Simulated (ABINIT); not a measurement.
# Diamond (Fd-3m, 2 atoms a cell): G0W0 with ABINIT, start to end

Aim: the G0W0 gap of Diamond (Fd-3m, 2 atoms a cell) on LDA, step by step.

Calculated with ABINIT 10.8.3; LDA and many-body steps on it, plane waves.

**Experimental background.**

- Gap 5.47 eV: experimental band gap used as input; bulk crystal (quoted in “Enhanced Electron Emission Performance and Air‐Surface Stability in ScO‐Terminated Diamond for Thermionic Energy Converters”, 2024, pmc:11600692).

- Gap 5.5 eV: band gap, experimental literature value; bulk crystal (quoted in “Fermi level pinning by defects can explain the large reported carbon 1s binding energy variations in diamond”, 2019, arxiv:1902.02958).

Report form: the programs' logs are mostly left out.

### 1. The structure

It takes space group Fd-3m (No. 227, cubic). Conventional cell: a = 3.567 Å, b = 3.567 Å, c = 3.567 Å, α = 90.00°, β = 90.00°, γ = 90.00°. C has 4 C at 1.54 Å nearest.

The cell and positions come from the Crystallography Open Database and are kept as given unless a step says otherwise.

### 2. Ground state

This step: ABINIT 10.8.3; DFT, LDA, plane waves, norm-conserving pseudopotentials.

The ground-state density comes first.

run.abi

```
acell 3*1.0 Angstrom
rprim 
  -0.000000000000 1.783370000000 1.783370000000
  1.783370000000 -0.000000000000 1.783370000000
  1.783370000000 1.783370000000 0.000000000000
ntypat 1
znucl 6
natom 2
typat 1 1
xred 
  0.000000000000 0.000000000000 -0.000000000000
  0.250000000000 0.250000000000 0.250000000000
pp_dirpath "pseudos"
pseudos "C.upf"
ecut 37
ngkpt 10 10 10
nshiftk 1
shiftk 0 0 0
kptopt 1
chksymbreak 0
nband 9
occopt 1
tolvrs 1e-10
nstep 60
prtwf 0
indata_prefix "in"
outdata_prefix "out"
tmpdata_prefix "tmp"
```

Command:

```sh
> OMP_NUM_THREADS=1 mpirun -n 4 abinit run.abi > log
```

It took 3.6 s on 4 MPI ranks of Arm Neoverse V1, shared host; peak memory 0.24 GiB.

This step gave:

| Item | Value |
| --- | --- |
| total energy | -328.2734 eV |
| gap | 4.179 eV |
| k of the valence top | 0, 0, 0 |
| k of the conduction bottom | 0.4, 0.4, 0 |
| least direct gap | 5.561 eV |
| pressure | -11.97 GPa |

The gap is indirect, with the least direct gap 1.38 eV higher.

The cutoff was set for levels, not for stress, so the pressure can be off by some GPa.

### 3. Bands along the symmetry lines

The cheap functional maps the bands first; the places of the edges decide which points the dearer methods must see.

run.abi

```
acell 3*1.0 Angstrom
rprim 
  -0.000000000000 1.783370000000 1.783370000000
  1.783370000000 -0.000000000000 1.783370000000
  1.783370000000 1.783370000000 0.000000000000
ntypat 1
znucl 6
natom 2
typat 1 1
xred 
  0.000000000000 0.000000000000 -0.000000000000
  0.250000000000 0.250000000000 0.250000000000
pp_dirpath "pseudos"
pseudos "C.upf"
ecut 37
iscf -2
irdden 1
kptopt 0
nkpt 50
kpt 
  0.00000000 0.00000000 0.00000000
  0.06250000 0.00000000 0.06250000
  0.12500000 0.00000000 0.12500000
  0.18750000 0.00000000 0.18750000
  0.25000000 0.00000000 0.25000000
  0.31250000 0.00000000 0.31250000
  0.37500000 0.00000000 0.37500000
  0.43750000 0.00000000 0.43750000
  0.50000000 0.00000000 0.50000000
  0.51562500 0.03125000 0.51562500
  0.53125000 0.06250000 0.53125000
  0.54687500 0.09375000 0.54687500
  0.56250000 0.12500000 0.56250000
  0.57812500 0.15625000 0.57812500
  0.59375000 0.18750000 0.59375000
  0.60937500 0.21875000 0.60937500
  0.62500000 0.25000000 0.62500000
  0.37500000 0.37500000 0.75000000
  0.32812500 0.32812500 0.65625000
  0.28125000 0.28125000 0.56250000
  0.23437500 0.23437500 0.46875000
  0.18750000 0.18750000 0.37500000
  0.14062500 0.14062500 0.28125000
  0.09375000 0.09375000 0.18750000
  0.04687500 0.04687500 0.09375000
  0.00000000 0.00000000 0.00000000
  0.06250000 0.06250000 0.06250000
  0.12500000 0.12500000 0.12500000
  0.18750000 0.18750000 0.18750000
  0.25000000 0.25000000 0.25000000
  0.31250000 0.31250000 0.31250000
  0.37500000 0.37500000 0.37500000
  0.43750000 0.43750000 0.43750000
  0.50000000 0.50000000 0.50000000
  0.50000000 0.46875000 0.53125000
  0.50000000 0.43750000 0.56250000
  0.50000000 0.40625000 0.59375000
  0.50000000 0.37500000 0.62500000
  0.50000000 0.34375000 0.65625000
  0.50000000 0.31250000 0.68750000
  0.50000000 0.28125000 0.71875000
  0.50000000 0.25000000 0.75000000
  0.50000000 0.21875000 0.71875000
  0.50000000 0.18750000 0.68750000
  0.50000000 0.15625000 0.65625000
  0.50000000 0.12500000 0.62500000
  0.50000000 0.09375000 0.59375000
  0.50000000 0.06250000 0.56250000
  0.50000000 0.03125000 0.53125000
  0.50000000 0.00000000 0.50000000
istwfk *1
nband 14
nbdbuf 5
tolwfr 1e-07
nstep 50
prtwf 0
prtvol 0
indata_prefix "in"
outdata_prefix "out"
tmpdata_prefix "tmp"
```

Elapsed: 3 s, on 4 MPI ranks; peak memory 0.07 GiB.

This step gave:

```
gap                        : 4.142 eV
k of the valence top       : 0, 0, 0
k of the conduction bottom : 0.375, 0, 0.375
least direct gap           : 5.561 eV
```

The gap is 4.142 eV, −0.036 eV from the run before at this level.

Electronic bands along the path, in eV, zero at the top of the highest filled band; v1 is the highest filled band, c1 the lowest empty one:

```
    point      v4      v3     v2     v1     c1     c2     c3     c4
        Γ  -21.35    0.00   0.00   0.00   5.56   5.56   5.56  13.52
  halfway  -19.07   -4.41  -4.13  -4.13   4.44  10.24  11.51  11.51
        X  -12.64  -12.64  -6.32  -6.32   4.76   4.76  16.62  16.62
  halfway  -12.54  -12.38  -7.60  -6.08   4.99   6.65  15.95  16.29
        U  -12.79  -11.61  -9.38  -5.38   5.67  10.70  14.24  15.52
jump to K  -12.79  -11.61  -9.38  -5.38   5.67  10.70  14.24  15.52
  halfway  -18.79   -6.44  -5.57  -1.75   8.11   8.65  10.02  13.63
        Γ  -21.35    0.00   0.00   0.00   5.56   5.56   5.56  13.52
  halfway  -19.63   -6.55  -1.75  -1.75   7.75   7.75   8.22  14.56
        L  -15.51  -13.39  -2.81  -2.81   8.43   8.43   9.04  15.40
  halfway  -14.50  -12.36  -6.28  -4.71   8.22   9.49  13.04  14.72
        W  -11.80  -11.80  -8.38  -8.38  10.50  10.50  12.35  12.35
  halfway  -12.28  -12.28  -7.34  -7.34   6.85   6.85  15.43  15.43
        X  -12.64  -12.64  -6.32  -6.32   4.76   4.76  16.62  16.62
```

### 4. Empty states on the mesh, 6×6×6 mesh, 299 bands

The sums over transitions need many empty states on a uniform mesh; this step solves for them.

run.abi

```
acell 3*1.0 Angstrom
rprim 
  -0.000000000000 1.783370000000 1.783370000000
  1.783370000000 -0.000000000000 1.783370000000
  1.783370000000 1.783370000000 0.000000000000
ntypat 1
znucl 6
natom 2
typat 1 1
xred 
  0.000000000000 0.000000000000 -0.000000000000
  0.250000000000 0.250000000000 0.250000000000
pp_dirpath "pseudos"
pseudos "C.upf"
ecut 37
ngkpt 6 6 6
nshiftk 1
shiftk 0 0 0
kptopt 1
chksymbreak 0
irdden 1
istwfk *1
nband 299
prtvol 0
optdriver 6
gwr_task "HDIAGO"
paral_kgb 0
occopt 1
indata_prefix "in"
outdata_prefix "out"
tmpdata_prefix "tmp"
```

It took 5 s on 4 MPI ranks; peak memory 0.37 GiB.

This step gave:

| Quantity | Value |
| --- | --- |
| gap | 4.162 eV |
| k of the valence top | 0, 0, 0 |
| k of the conduction bottom | 0.3333, 0.3333, 0 |
| least direct gap | 5.561 eV |
| k points computed | 16 |
| lowest point of the top converged band, above the valence top | 463.4490 eV |

On this mesh the gap is 4.162 eV.

### 5. Screening, 6×6×6 mesh, 291 bands, screening to 598.7 eV

The RPA dielectric matrix is built and inverted for each q.

This step: RPA screening on LDA, plane waves, norm-conserving pseudopotentials.

Changes to run.abi since step 4:

```diff
@@ -20,10 +20,11 @@
 chksymbreak 0
-irdden 1
 istwfk *1
-nband 299
-prtvol 0
-optdriver 6
-gwr_task "HDIAGO"
-paral_kgb 0
 occopt 1
+irdwfk 1
+optdriver 3
+nband 291
+ecuteps 22
+inclvkb 2
+awtr 1
+symchi 1
 indata_prefix "in"
```

The job ended after 3.4 min (4 MPI ranks; peak memory 1.6 GiB).

This step gave:

```
ε∞ with local fields, on this mesh, along the program's q direction : 5.773
the same without local fields                                       : 6.226
plasma frequency                                                    : 31.18 eV
plane waves in the screening matrix                                 : 339
```

Local fields lower ε∞ by 7 %. On a Γ-centred mesh this coarse the value itself is usually too large, while a short band sum pulls it down.

### 6. Self-energy, 6×6×6 mesh, 291 bands, screening to 598.7 eV

The self-energy is evaluated for the states that the input lists, and the levels follow from it, in one-shot runs by the linearised quasiparticle equation.

This step: G0W0 on LDA, plane waves, norm-conserving pseudopotentials.

Changes to run.abi since step 5:

```diff
@@ -23,8 +23,21 @@
 irdwfk 1
-optdriver 3
+optdriver 4
 nband 291
+gwcalctyp 0
+ecutsigx 37
+symsigma 1
+nkptgw 4
+kptgw 
+  0.0000000000 0.0000000000 0.0000000000
+  0.3333333333 0.3333333333 0.0000000000
+  0.5000000000 0.0000000000 0.0000000000
+  0.5000000000 0.5000000000 0.0000000000
+bdgw 
+  2 7
+  3 6
+  3 6
+  3 6
 ecuteps 22
-inclvkb 2
-awtr 1
-symchi 1
+irdscr 1
+ppmodel 1
 indata_prefix "in"
```

Elapsed: 3.6 min, on 4 MPI ranks; peak memory 1.8 GiB.

Numbers from this step:

```
G0W0 gap on the mesh                         : 5.725 eV
starting gap on the mesh                     : 4.162 eV
k of the valence top                         : 0, 0, 0
k of the conduction bottom                   : 0.3333, 0.3333, 0
Z at the valence top                         : 0.828
Z at the conduction bottom                   : 0.839
least direct G0W0 gap on the computed points : 7.424 eV
```

The gap on the mesh goes from 4.16 eV to 5.72 eV, a correction of +1.56 eV.

Limits: finite bands, cutoff and mesh; coarse k mesh. v1 is the top filled band, c1 the lowest empty one. The levels before and after the correction (eV, zero at the valence-band top of each column):

```csv
,conduction bottom,valence top
Kohn-Sham,4.16,0.00
G0W0,5.72,0.00
```

```
                           level  energy (eV)
Kohn-Sham                Γ v3-v1        0.000
Kohn-Sham                Γ c1-c3        5.561
Kohn-Sham  (0.333 0.333 0) v2-v1       -5.327
Kohn-Sham     (0.333 0.333 0) c1        4.162
Kohn-Sham     (0.333 0.333 0) c2        7.721
     G0W0                Γ v3-v1        0.000
     G0W0                Γ c1-c3        7.424
     G0W0  (0.333 0.333 0) v2-v1       -5.560
     G0W0     (0.333 0.333 0) c1        5.725
     G0W0     (0.333 0.333 0) c2        9.375
```

### 7. Where the time went

Times are wall times on 4 MPI ranks of Arm Neoverse V1, shared host, good to a factor of about two.

| step | time | share | memory (GiB) |
| --- | --- | --- | --- |
| ground state | 3.6 s | 1 % | 0.24 |
| bands along the symmetry lines | 3 s | 1 % | 0.07 |
| empty states on the mesh | 5 s | 1 % | 0.37 |
| screening | 3.4 min | 48 % | 1.6 |
| self-energy | 3.6 min | 50 % | 1.8 |

### 8. Summary of results

- LDA gap: 4.14 eV, indirect
- G0W0 gap on the mesh: 5.72 eV
- GW settings: 6×6×6 mesh, 291 bands, screening to 598.7 eV, Godby-Needs plasmon pole
- known limits: not at the basis limit; coarse k mesh

G0W0 moves the gap on the mesh from 4.16 eV to 5.72 eV (+1.56 eV), with Z of 0.83 and 0.84 at the edges. Local fields lower the RPA ε∞ on this mesh from 6.23 to 5.77; a Γ-centred mesh this coarse tends to raise both, most where the direct gap is narrow, while a short band sum lowers them. Against experiment, by G0W0@LDA: the gap of 5.71 eV lies +0.24 eV from the measured 5.47 eV (kind not stated, quoted 2024); the gap of 5.71 eV lies +0.21 eV from the measured 5.5 eV (kind not stated, quoted 2019). The calculation has static nuclei and no excitons; a measured gap holds zero-point and thermal motion, which mostly lowers it. Bands and cutoff are finite, so the gap is not at the basis limit. The miss can reach some tenths of an eV and take either sign; the mesh is an error of its own. The 6×6×6 mesh is coarse for this cell, which bears on the long-range parts of exchange and screening.

[Paths, hosts, dates, memory and timing lines, banners, echoed tables and standing remarks are left out of the program output.]

[Logs are printed without paths, hosts, clocks, repeated set-up lines and the standing remarks that a program may print on its own settings, such as how far it seeks lower states.]

[Runs of the session that timed out or met a known fault of the program may be left out.]

[Hosts, paths, dates, database ids (printed as entryN), source tags and the programs' standing remarks are cut or masked in the printed files.]

[G0W0 gaps are taken among the corrected bands and points alone; a level outside them can change the order at an edge.]

[Where the unnamed code stands beside ABINIT at settings called matched, ABINIT's density can come from a denser mesh and the files from another edition; pairs whose starting gaps differed by over 0.03 eV were left out, so agreement reads better than it is.]
